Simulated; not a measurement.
# Quasiparticle gap of V2O5 (Pmmn)

Aim: the quasiparticle gap of V2O5 (Pmmn), starting from HSE06.

Main program and level: unnamed code; HSE06, then G0W0 on it, plane waves, PAW.

**What was measured.**

- Gap 2.38 eV: optical gap from reflectance; optical reflectance; bulk crystal (literature value) (quoted in “Valence band excitations in V2O5”, 1999, arxiv:cond-mat/9912400).

- Gap 2.08 eV: direct optical gap from [F(R)hv]^2 plot, sample synthesized at 100 C; UV-vis diffuse reflectance, Kubelka-Munk; 300 K; powder (hydrothermal at 100 C then calcined; particles about 340 nm) (“Impact of reaction temperatures on the particle size of V2O5 synthesized by facile hydrothermal technique and their auspicious photocatalytic performance in dye degradation”, 2022, arxiv:2205.04046).

- Gap 2.3 eV: optical gap from absorption; optical absorption; bulk crystal (literature value) (quoted in “Valence band excitations in V2O5”, 1999, arxiv:cond-mat/9912400).

- Gap 2.24 eV: optical gap from transmission; optical transmission; bulk crystal (literature value) (quoted in “Valence band excitations in V2O5”, 1999, arxiv:cond-mat/9912400).

- Gap 2.15 eV: direct optical gap from [F(R)hv]^2 plot, sample synthesized at 200 C; UV-vis diffuse reflectance, Kubelka-Munk; 300 K; powder (hydrothermal at 200 C then calcined) (“Impact of reaction temperatures on the particle size of V2O5 synthesized by facile hydrothermal technique and their auspicious photocatalytic performance in dye degradation”, 2022, arxiv:2205.04046).

This is a selection; 1 further report is not listed.

Most raw output is cut from this account.

In doubt: masses and optical values from hybrid runs of this build are listed as unsure (step 3), which bears on the screening that GW takes from such a start.

### Step 1. The structure

It takes space group Pmmn (No. 59, orthorhombic). The conventional cell has a = 3.564 Å, b = 11.512 Å, c = 4.368 Å, α = 90.00°, β = 90.00°, γ = 90.00°. Nearest to V lie 5 O at 1.58 to 2.02 Å. Nearest to O lie 1 V at 1.58 Å. O has 3 V at 1.88 to 2.02 Å nearest. Nearest to O lie 2 V at 1.78 Å. Farther neighbours and most contacts between anions are not listed.

The cell and positions come from the Crystallography Open Database and are kept as given unless a step says otherwise. The default PAW set here is soft_2. Its files were made with PBE.

### Step 2. HSE06 levels on the mesh and at the corners of the zone

The screened hybrid is the usual rung above semilocal functionals: a quarter of exact exchange, cut off beyond a few ångström.

This step: DFT, HSE06, plane waves, PAW.

File input.yaml:

```yaml
crystal:
  lattice:
    - [3.564, 0.0, 0.0]
    - [0.0, 11.512, 0.0]
    - [0.0, 0.0, 4.368]
  atoms:
    - { symbol: V, position: [0.0, 0.85118, 0.1083] }
    - { symbol: V, position: [0.0, 0.14882, 0.1083] }
    - { symbol: V, position: [0.5, 0.35118, 0.8917] }
    - { symbol: V, position: [0.5, 0.64882, 0.8917] }
    - { symbol: O, position: [0.0, 0.8543, 0.469] }
    - { symbol: O, position: [0.0, 0.1457, 0.469] }
    - { symbol: O, position: [0.5, 0.3543, 0.531] }
    - { symbol: O, position: [0.5, 0.6457, 0.531] }
    - { symbol: O, position: [0.0, 0.6811, 0.997] }
    - { symbol: O, position: [0.0, 0.3189, 0.997] }
    - { symbol: O, position: [0.5, 0.1811, 0.003] }
    - { symbol: O, position: [0.5, 0.8189, 0.003] }
    - { symbol: O, position: [0.0, 0.0, 0.999] }
    - { symbol: O, position: [0.5, 0.5, 0.001] }
kpoints:
  mp_grid: { grid: [4, 2, 4] }
  band_path:
    path:
      - [0.0, 0.0, 0.0]
      - [0.5, 0.0, 0.0]
      - [0.5, 0.5, 0.0]
      - [0.0, 0.5, 0.0]
      - [0.0, 0.0, 0.5]
      - [0.5, 0.0, 0.5]
      - [0.5, 0.5, 0.5]
      - [0.0, 0.5, 0.5]
      - [0.45, 0.0, 0.5]
    npoints: 1
hamiltonian:
  xc: hse06
scf:
  occupations: { method: fixed }
  n_extra_bands: 8
output:
  eigenvalues: true
  write_density: true
  write_potential: true
  elf: true
  volumetric_format: npy
```

On the command line:

```
> dft run input.yaml --threads 3 --pin off --max-ram 92160MiB --backend cuda --events-out ev --progress --plain --runs-dir out --devices 1 --max-vram 13GiB  # rebuilt from the run's record
```

It took 62 s on 1 × NVIDIA H100 80GB HBM3 (shared by 6 runs) with 3 threads of AMD EPYC 7R13 (Zen 3), shared host; peak memory 1.7 GiB.

This step gave:

* gap: 3.380 eV
* valence top at: k = (0.450, 0.000, 0.500)
* conduction bottom at: Γ
* least direct gap: 3.674 eV
* exact-exchange fraction: 0.25

The gap is indirect, with the least direct gap 0.29 eV higher.

Valence density in the bc plane at fractional x = 0.000, with atoms of V and O within 0.2 Å of it. It is the smooth field of the valence electrons, not physical close to the nuclei.

Values in e/Å³, 7 rows by 16 columns, each cell a mean:
```
 3  1  1  0  2  3  0  0  0  0  3  3  0  1  1  2
 0  0  0  0  0  0  0  0  0  0  0  0  0  0  0  0
 0  0  2  0  0  0  0  0  0  0  0  0  0  1  1  0
 0  2  6  1  0  0  0  0  0  0  0  0  1  5  3  0
 0  1  3  1  0  0  0  0  0  0  0  0  0  3  1  0
 1  2  8  2  0  1  0  0  0  0  0  1  1  7  3  1
 4  2 10  2  3  5  1  0  0  0  3  4  1  9  4  3
```
Columns run along b (11.5 Å), rows up along c (4.4 Å). Atoms in or near the plane, at fractional coordinates: V at (0.85, 0.11), V at (0.15, 0.11), O at (0.85, 0.47), O at (0.15, 0.47), O at (0.68, 0.00), O at (0.32, 0.00), O at (0.00, 0.00).

ELF in the bc plane at fractional x = 0.000, with atoms of V and O within 0.2 Å of it. It is the smooth field of the valence electrons, not physical close to the nuclei.

Values, 7 rows by 16 columns, each cell a mean:
```
0.77 0.34 0.31 0.20 0.73 0.72 0.53 0.03 0.01 0.34 0.75 0.74 0.33 0.28 0.23 0.75
0.47 0.12 0.17 0.08 0.35 0.48 0.19 0.01 0.01 0.10 0.43 0.44 0.10 0.16 0.11 0.37
0.05 0.52 0.81 0.50 0.04 0.02 0.01 0.00 0.00 0.01 0.02 0.02 0.32 0.80 0.67 0.12
0.13 0.74 0.58 0.73 0.11 0.00 0.00 0.00 0.00 0.00 0.00 0.03 0.59 0.63 0.75 0.29
0.10 0.48 0.57 0.47 0.10 0.10 0.03 0.00 0.00 0.01 0.08 0.08 0.35 0.57 0.55 0.17
0.56 0.31 0.64 0.34 0.47 0.71 0.33 0.01 0.00 0.19 0.66 0.62 0.23 0.63 0.44 0.43
0.64 0.46 0.74 0.43 0.71 0.65 0.58 0.03 0.01 0.38 0.72 0.70 0.41 0.73 0.52 0.65
```
Columns run along b (11.5 Å), rows up along c (4.4 Å). Atoms in or near the plane, at fractional coordinates: V at (0.85, 0.11), V at (0.15, 0.11), O at (0.85, 0.47), O at (0.15, 0.47), O at (0.68, 0.00), O at (0.32, 0.00), O at (0.00, 0.00).

### Step 3. One-shot GW

Now the one-shot GW correction: screening in the RPA, then the self-energy of the levels asked for.

This step: G0W0 on HSE06, plane waves, PAW.

input.yaml, the sections that differ from step 2:

```yaml
kpoints:
  mp_grid: { grid: [4, 2, 4] }
scf:
  occupations: { method: fixed }
gw:
  n_empty_bands: 982
  ecut_chi: 180.0
  qp_bands: [v4, c4]
  qp_kpoints: band_edges
  screening: { model: contour_deformation }
# crystal, hamiltonian: as in step 2
# output: removed
```

Run time: 4.5 min. Hardware: 1 × NVIDIA H100 80GB HBM3 (shared by 6 runs) with 3 threads; peak memory 5.1 GiB; 6.1 min of CPU time.

This step gave:

| Item | Value |
| --- | --- |
| bands summed | 1038 |
| RPA ε∞ on this mesh (eigenvalues) | 3.067, 4.104, 4.463 |
| plane waves in the screening matrix | 979 |
| q-points in the mesh | 32 |
| G0W0 gap on the mesh | 3.969 eV |
| k of the valence top | -0.5, 0, -0.5 |
| k of the conduction bottom | 0, 0, 0 |
| starting gap on the mesh | 3.383 eV |
| Z at the valence top | 0.7430 |
| Z at the conduction bottom | 0.7471 |
| least direct G0W0 gap on the computed points | 4.287 eV |

The gap on the mesh goes from 3.38 eV to 3.97 eV, a correction of +0.59 eV. Between the two edge states, bare exchange in place of the xc potential would open the gap by 11.13 eV, and correlation takes back 10.54 eV.

Limits: finite bands, cutoff and mesh; no spin polarisation; d states lean on the start; coarse k mesh. v1 is the top filled band, c1 the lowest empty one. The levels before and after the correction (eV, zero at the valence-band top of each column):

```
       conduction bottom  valence top
HSE06               3.38         0.00
 G0W0               3.97         0.00
```

```
                     level  occupation  energy (eV)
HSE06                 Γ v3           2       -0.804
HSE06                 Γ v2           2       -0.769
HSE06                 Γ v1           2       -0.608
HSE06                 Γ c1           0        3.383
HSE06                 Γ c2           0        3.485
HSE06                 Γ c3           0        4.889
HSE06     (-0.5 0 -0.5) v3           2       -0.149
HSE06  (-0.5 0 -0.5) v2-v1           2        0.000
HSE06  (-0.5 0 -0.5) c1-c2           0        3.925
HSE06     (-0.5 0 -0.5) c3           0        4.774
 G0W0                 Γ v3           2       -0.848
 G0W0                 Γ v2           2       -0.713
 G0W0                 Γ v1           2       -0.615
 G0W0                 Γ c1           0        3.969
 G0W0                 Γ c2           0        4.105
 G0W0                 Γ c3           0        5.698
 G0W0     (-0.5 0 -0.5) v3           2       -0.136
 G0W0  (-0.5 0 -0.5) v2-v1           2        0.000
 G0W0  (-0.5 0 -0.5) c1-c2           0        4.545
 G0W0     (-0.5 0 -0.5) c3           0        5.455
```

Mean over the mesh in bins of 0.25 1/Å. The static inverse dielectric function, diagonal by length of q+G:

```
length of q+G (Å⁻¹)  static inverse dielectric function, diagonal
               0.32                                         0.296
               0.51                                         0.314
               0.73                                         0.363
               0.99                                         0.431
               1.24                                         0.494
               1.50                                         0.563
               1.77                                         0.628
               2.00                                         0.675
               2.26                                         0.723
               2.51                                         0.761
               2.76                                         0.794
               3.01                                         0.821
               3.26                                         0.844
               3.51                                         0.862
               3.75                                         0.878
               4.00                                         0.892
               4.25                                         0.904
               4.50                                         0.915
               4.75                                         0.925
               5.00                                         0.934
               5.25                                         0.942
               5.50                                         0.949
               5.75                                         0.956
               6.00                                         0.962
               6.25                                         0.967
               6.50                                         0.972
               6.75                                         0.976
```

How the two edges are built up, in eV (the quasiparticle level is the starting level plus Σx plus Σc less Vxc):

```
 run               edge  start      Σx     Σc     Vxc     Z    QP
G0W0        valence top   3.12  -26.10   3.98  -22.17  0.74  3.17
G0W0  conduction bottom   6.50  -15.04  -6.56  -22.24  0.75  7.14
```

For a hybrid start, Vxc holds its share of exact exchange.

### Step 4. Results

```yaml
hse06_gap: 3.38 eV, indirect
g0w0_gap_on_the_mesh: 3.97 eV, from k = (-0.500, 0.000, -0.500) to k = Γ
gw_settings: 4×2×4 mesh, 982 empty bands, screening to 180 eV
known_limits: not at the basis limit; no spin polarisation; d states lean on the start; coarse k mesh
```

**Reading.** G0W0 changes the gap by +0.59 eV, from 3.38 eV to 3.97 eV on the mesh: the valence edge shifts by +0.05 eV and the conduction edge by +0.64 eV on the run's own scale. Z is 0.74 and 0.75 at the edges, as usual for well-defined quasiparticles. The GW step took 4.5 min, about 4.4 times the 62 s of the HSE06 step. Bands and cutoff are finite, so the gap is not at the basis limit. The miss can reach some tenths of an eV and take either sign; the mesh is an error of its own. Against experiment, by G0W0@HSE06: the gap of 3.97 eV lies +1.59 eV from the measured 2.38 eV (optical, quoted 1999); the direct gap of 4.29 eV lies +2.21 eV from the measured 2.08 eV (direct, 300 K, 2022); the gap of 3.97 eV lies +1.67 eV from the measured 2.3 eV (optical, quoted 1999); the gap of 3.97 eV lies +1.73 eV from the measured 2.24 eV (optical, quoted 1999); the direct gap of 4.29 eV lies +2.14 eV from the measured 2.15 eV (direct, 300 K, 2022). An exciton line or allowed optical edge lies below the quasiparticle gap by the binding energy; a forbidden edge can push the onset above it. The calculation has static nuclei and no excitons; a measured gap holds zero-point and thermal motion, which mostly lowers it. A miss this large is more than these effects usually give: tightly bound excitons can cover part of it, absorption edges can read low, one-shot GW can overshoot, and the runs shown don't tell these apart. The 4×2×4 mesh is coarse for this cell (its supercell is 14 Å along the shortest edge). The RPA ε∞ on it, from the HSE06 start, is 3.07, 4.10 and 4.46; such meshes misread the long-range screening, most where the gap is narrow. The runs have no spin polarisation. For a closed low-spin shell that is the natural state; where a d or f shell is open it is a constraint, and the gap is then not the crystal's own. With d states at the gap, one-shot GW leans hard on its start.

[Paths, hosts, dates, memory and timing lines, banners, echoed tables and standing remarks are left out of the program output.]

[Logs are printed without paths, hosts, clocks, repeated set-up lines and the standing remarks that a program may print on its own settings, such as how far it seeks lower states.]

[Runs of the session that timed out or met a known fault of the program may be left out.]

[Cells called generated may have been cut or substituted from an entry of the Crystallography Open Database or the Materials Project.]

[Hosts, paths, dates, database ids (printed as entryN), source tags and the programs' standing remarks are cut or masked in the printed files.]
